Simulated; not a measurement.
# Surface energy of Nb(111) from the total energies of thin slabs

The surface energy of a metal helps to decide which facets a crystal or a film shows. A calculation obtains it from slabs, as a small difference between large total energies, and the energy assigned to the bulk atoms inside the slab must be subtracted very exactly. For niobium cut along (111), we ask whether three thin slabs can supply both the bulk and the surface energy, whether they predict a thicker slab, and what happens if the bulk energy is taken from a separate run.

## The linear law

Let a slab have $N$ layers with one atom each, and two equal faces of area $A$. In a metal the disturbance made by a face is screened and dies away inward, with oscillations. We assume that the slab is thick enough for the two faces not to feel each other. An added layer then adds only the energy $\varepsilon$ of a bulk atom, and

$$E(N)=2A\gamma+N\varepsilon .$$

The slope is the bulk energy in the slab's own numerical setting, and the intercept is the energy of two faces. The atoms stay on their bulk sites, so $\gamma$ belongs to the unrelaxed cut.

To keep the digits, we subtract a round multiple and fit $y_N=E(N)-N\varepsilon_0$. This shifts the slope to $s=\varepsilon-\varepsilon_0$ and leaves the intercept alone. Least squares gives

$$s=\frac{\sum_i (N_i-\bar N)(y_i-\bar y)}{S_{NN}},\qquad S_{NN}=\sum_i(N_i-\bar N)^2,\qquad 2A\gamma=\bar y-\bar N s .$$

If a bulk energy $\varepsilon'$ from elsewhere is used instead, the linear law gives

$$\gamma'(N)=\frac{E(N)-N\varepsilon'}{2A}=\gamma+\frac{N(\varepsilon-\varepsilon')}{2A}.$$

Any mismatch grows with thickness, and the estimate never settles.

## The line through three slabs

All energies are computed with the PBE functional. Starting structures of one or more of the runs came from the Crystallography Open Database.

| quantity | symbol | value | unit | origin |
| --- | --- | --- | --- | --- |
| total energy of the slab of 5 layers, one atom a layer | $E_{5}$ | −22755.1293 | eV | computed [1] |
| total energy of the slab of 6 layers, one atom a layer | $E_{6}$ | −27307.4855 | eV | computed [1] |
| total energy of the slab of 8 layers, one atom a layer | $E_{8}$ | −36411.9484 | eV | computed [1] |
| area of the surface cell | $A$ | 18.86 | Å² | from the cell, at the measured lattice constant |
| round value near the energy a layer, taken off to keep the numbers small | $\varepsilon_0$ | −4552.27 | eV | chosen origin |
| energy an atom of bulk Nb, separate run at its relaxed volume | $\varepsilon'$ | −4552.2847 | eV | computed [2] |

[1] Computed: unnamed code, plane-wave DFT, PBE, built-in PAW.

[2] Computed: unnamed code, plane-wave PAW DFT, PBE; relaxation of a reference phase for chemical potentials.

Constants: 16.0218 J/m² per eV/Å².

The reduced energies are

$$y_5=-22755.1293-5\times(-4552.27)=6.2207\ \text{eV},$$

$$y_6=-27307.4855-6\times(-4552.27)=6.1345\ \text{eV},$$

$$y_8=-36411.9484-8\times(-4552.27)=6.2116\ \text{eV}.$$

The thinner members of the series show why the fit starts no earlier than five layers.

Slab energies: the other members of the series, which the estimate doesn't use (computed: unnamed code, plane-wave DFT, PBE, built-in PAW):

| layers | E − Nε₀ (eV) |
| --- | --- |
| 1 | 7.967 |
| 2 | 7.626 |
| 3 | 7.015 |
| 4 | 6.819 |

Up to four layers the reduced energy is still falling steeply, and it drops by another 0.6 eV at the fifth. The (111) planes of this body-centred cubic metal are only about 1 Å apart, so even eight layers make a thin slab.

The means and the sum of squares are

$$\bar N=\frac{5+6+8}{3}=6.3333,\qquad \bar y=\frac{6.2207+6.1345+6.2116}{3}=6.1889\ \text{eV},$$

$$S_{NN}=(5-6.3333)^2+(6-6.3333)^2+(8-6.3333)^2=4.6667 .$$

In the numerator of the slope, the slabs of 5 and 6 layers together contribute $-0.02427$ eV and the slab of 8 layers contributes $0.03783$ eV:

$$s=\frac{-0.02427+0.03783}{4.6667}=0.00291\ \text{eV}.$$

The energy of a bulk-like layer is therefore

$$\varepsilon=-4552.27+0.00291=-4552.2671\ \text{eV}.$$

The intercept and the surface energy follow:

$$2A\gamma=6.1889-6.3333\times0.00291=6.170\ \text{eV},$$

$$\gamma=\frac{6.170}{2\times18.86}\times16.0218=2.62\ \text{J/m}^2 .$$

For 13 layers the line predicts

$$y_{13}=6.170+13\times0.00291=6.208\ \text{eV},$$

that is, a total energy of $13\varepsilon_0+6.208$ eV.

The small slope is the remainder of two opposing trends: $y$ falls by 0.086 eV from 5 to 6 layers, then rises by about 0.039 eV a layer from 6 to 8. The points miss the line by about 0.04, 0.05 and 0.02 eV. With one degree of freedom left, the standard error of the slope is the root of the summed squares of these misses over $S_{NN}$, about 0.03 eV. Multiplied by the mean thickness, this makes the intercept doubtful by about 0.2 eV, and $\gamma$ by about 0.08 J/m². The prediction at 13 layers, nearly seven layers beyond the mean, is also doubtful by about 0.2 eV.

## A bulk energy from a separate run

The fitted slope differs from the separate bulk energy by

$$\varepsilon-\varepsilon'=-4552.2671-(-4552.2847)\ \text{eV}=18\ \text{meV}.$$

With $\varepsilon'$, the slab of 8 layers gives

$$\gamma'=\frac{-36411.9484-8\times(-4552.2847)}{2\times18.86}\times16.0218=\frac{6.329}{2\times18.86}\times16.0218=2.69\ \text{J/m}^2,$$

and the expected drift for each added layer is

$$\frac{d\gamma'}{dN}=\frac{18\times10^{-3}}{2\times18.86}\times16.0218=0.0076\ \text{J/m}^2 .$$

## Comparison with thicker slabs

| quantity | model | reference value | unit | model less reference |
| --- | --- | --- | --- | --- |
| energy of the 13-layer slab less 13 ε₀ | 6.208 | 6.122 (a) | eV | +0.086 |
| surface energy | 2.62 | 2.71 (b) | J/m² | −0.090 (−3.3 %) |

(a) Full calculation, as in [1].

(b) Full calculation at the same level: line through the slabs of 10 and 13 layers.

Both references are calculations at the same level, so they test the linear law and the numerical noise, not PBE. They also share the 13-layer slab and are not independent. The reference surface energy rests on a line through two points only: an error of 10 meV in its 10-layer energy would move it by about 0.02 J/m².

The 13-layer energy agrees within the doubt of the fit, and the surface energy is off by about one standard error. The direction of both misses can be traced. From 8 to 13 layers the computed $y$ falls by about 18 meV a layer. If that line is extended back, the slabs of 6 and 5 layers lie below it by roughly 0.1 and 0.05 eV. They tilt the fitted line upward, which raises the prediction at 13 layers and lowers the intercept. Whether the remaining interaction of the faces, quantum-size oscillations or the fixed k mesh puts them there is not separated here.

The same slope changes the verdict on the separate bulk energy. It places a layer about 3 meV below $\varepsilon'$, where the fit had placed it 18 meV above. Between 8 and 13 layers $\gamma'$ therefore changes by less than 0.01 J/m², and downward, instead of rising by the expected 0.04 J/m². The drift is a real danger in principle, because the bulk run has another lattice constant, k mesh and smearing, but this series doesn't show the predicted one. At 8 layers the outside value even does better than the fit: it may carry a systematic error, but it avoids the large noise of a slope drawn from three thin slabs.

## The next calculation

The next step is a bulk run in the slab's own setting: a three-layer repeat of the (111) stacking with the same surface cell, lattice constant, in-plane k mesh and smearing. It would fix $\varepsilon$ without a fitted slope. Judged by the thicker slabs, it should lower $\varepsilon$ from the fitted value and raise $\gamma$ above 2.62 J/m². Relaxing the outer layers would then lower $\gamma$, probably by more than the one or two per cent usual on close-packed faces, since this face is open. A functional better suited to metal surfaces would probably raise it, because PBE tends to give their energies too low.

Measured cost of this study's runs, whether or not they are used above (PBE, Nb, cutoff 420 eV), on shared hosts:

| run | atoms | k-mesh | hardware | wall time |
| --- | --- | --- | --- | --- |
| SCF | 1 | 10×10×1 | 2 threads of Arm Neoverse N1 | 10 s |
| SCF | 2 | 10×10×1 | 2 threads of Arm Neoverse N1 | 13 s |
| SCF | 3 | 10×10×1 | 2 threads of Arm Neoverse N1 | 19 s |
| SCF | 4 | 10×10×1 | 2 threads of Arm Neoverse N1 | 27 s |
| SCF | 5 | 10×10×1 | 2 threads of Arm Neoverse N1 | 34 s |
| SCF | 6 | 10×10×1 | 2 threads of Arm Neoverse N1 | 44 s |
| SCF | 8 | 10×10×1 | 2 threads of Arm Neoverse N1 | 74 s |
| SCF | 10 | 10×10×1 | 2 threads of Arm Neoverse N1 | 1.7 min |
| SCF | 13 | 10×10×1 | 2 threads of Arm Neoverse N1 | 2.7 min |
| cell relaxation | 1 | 16×16×16 | 1 thread of Intel Xeon at 2.80GHz (Skylake/Cascade Lake) | 9.5 s |
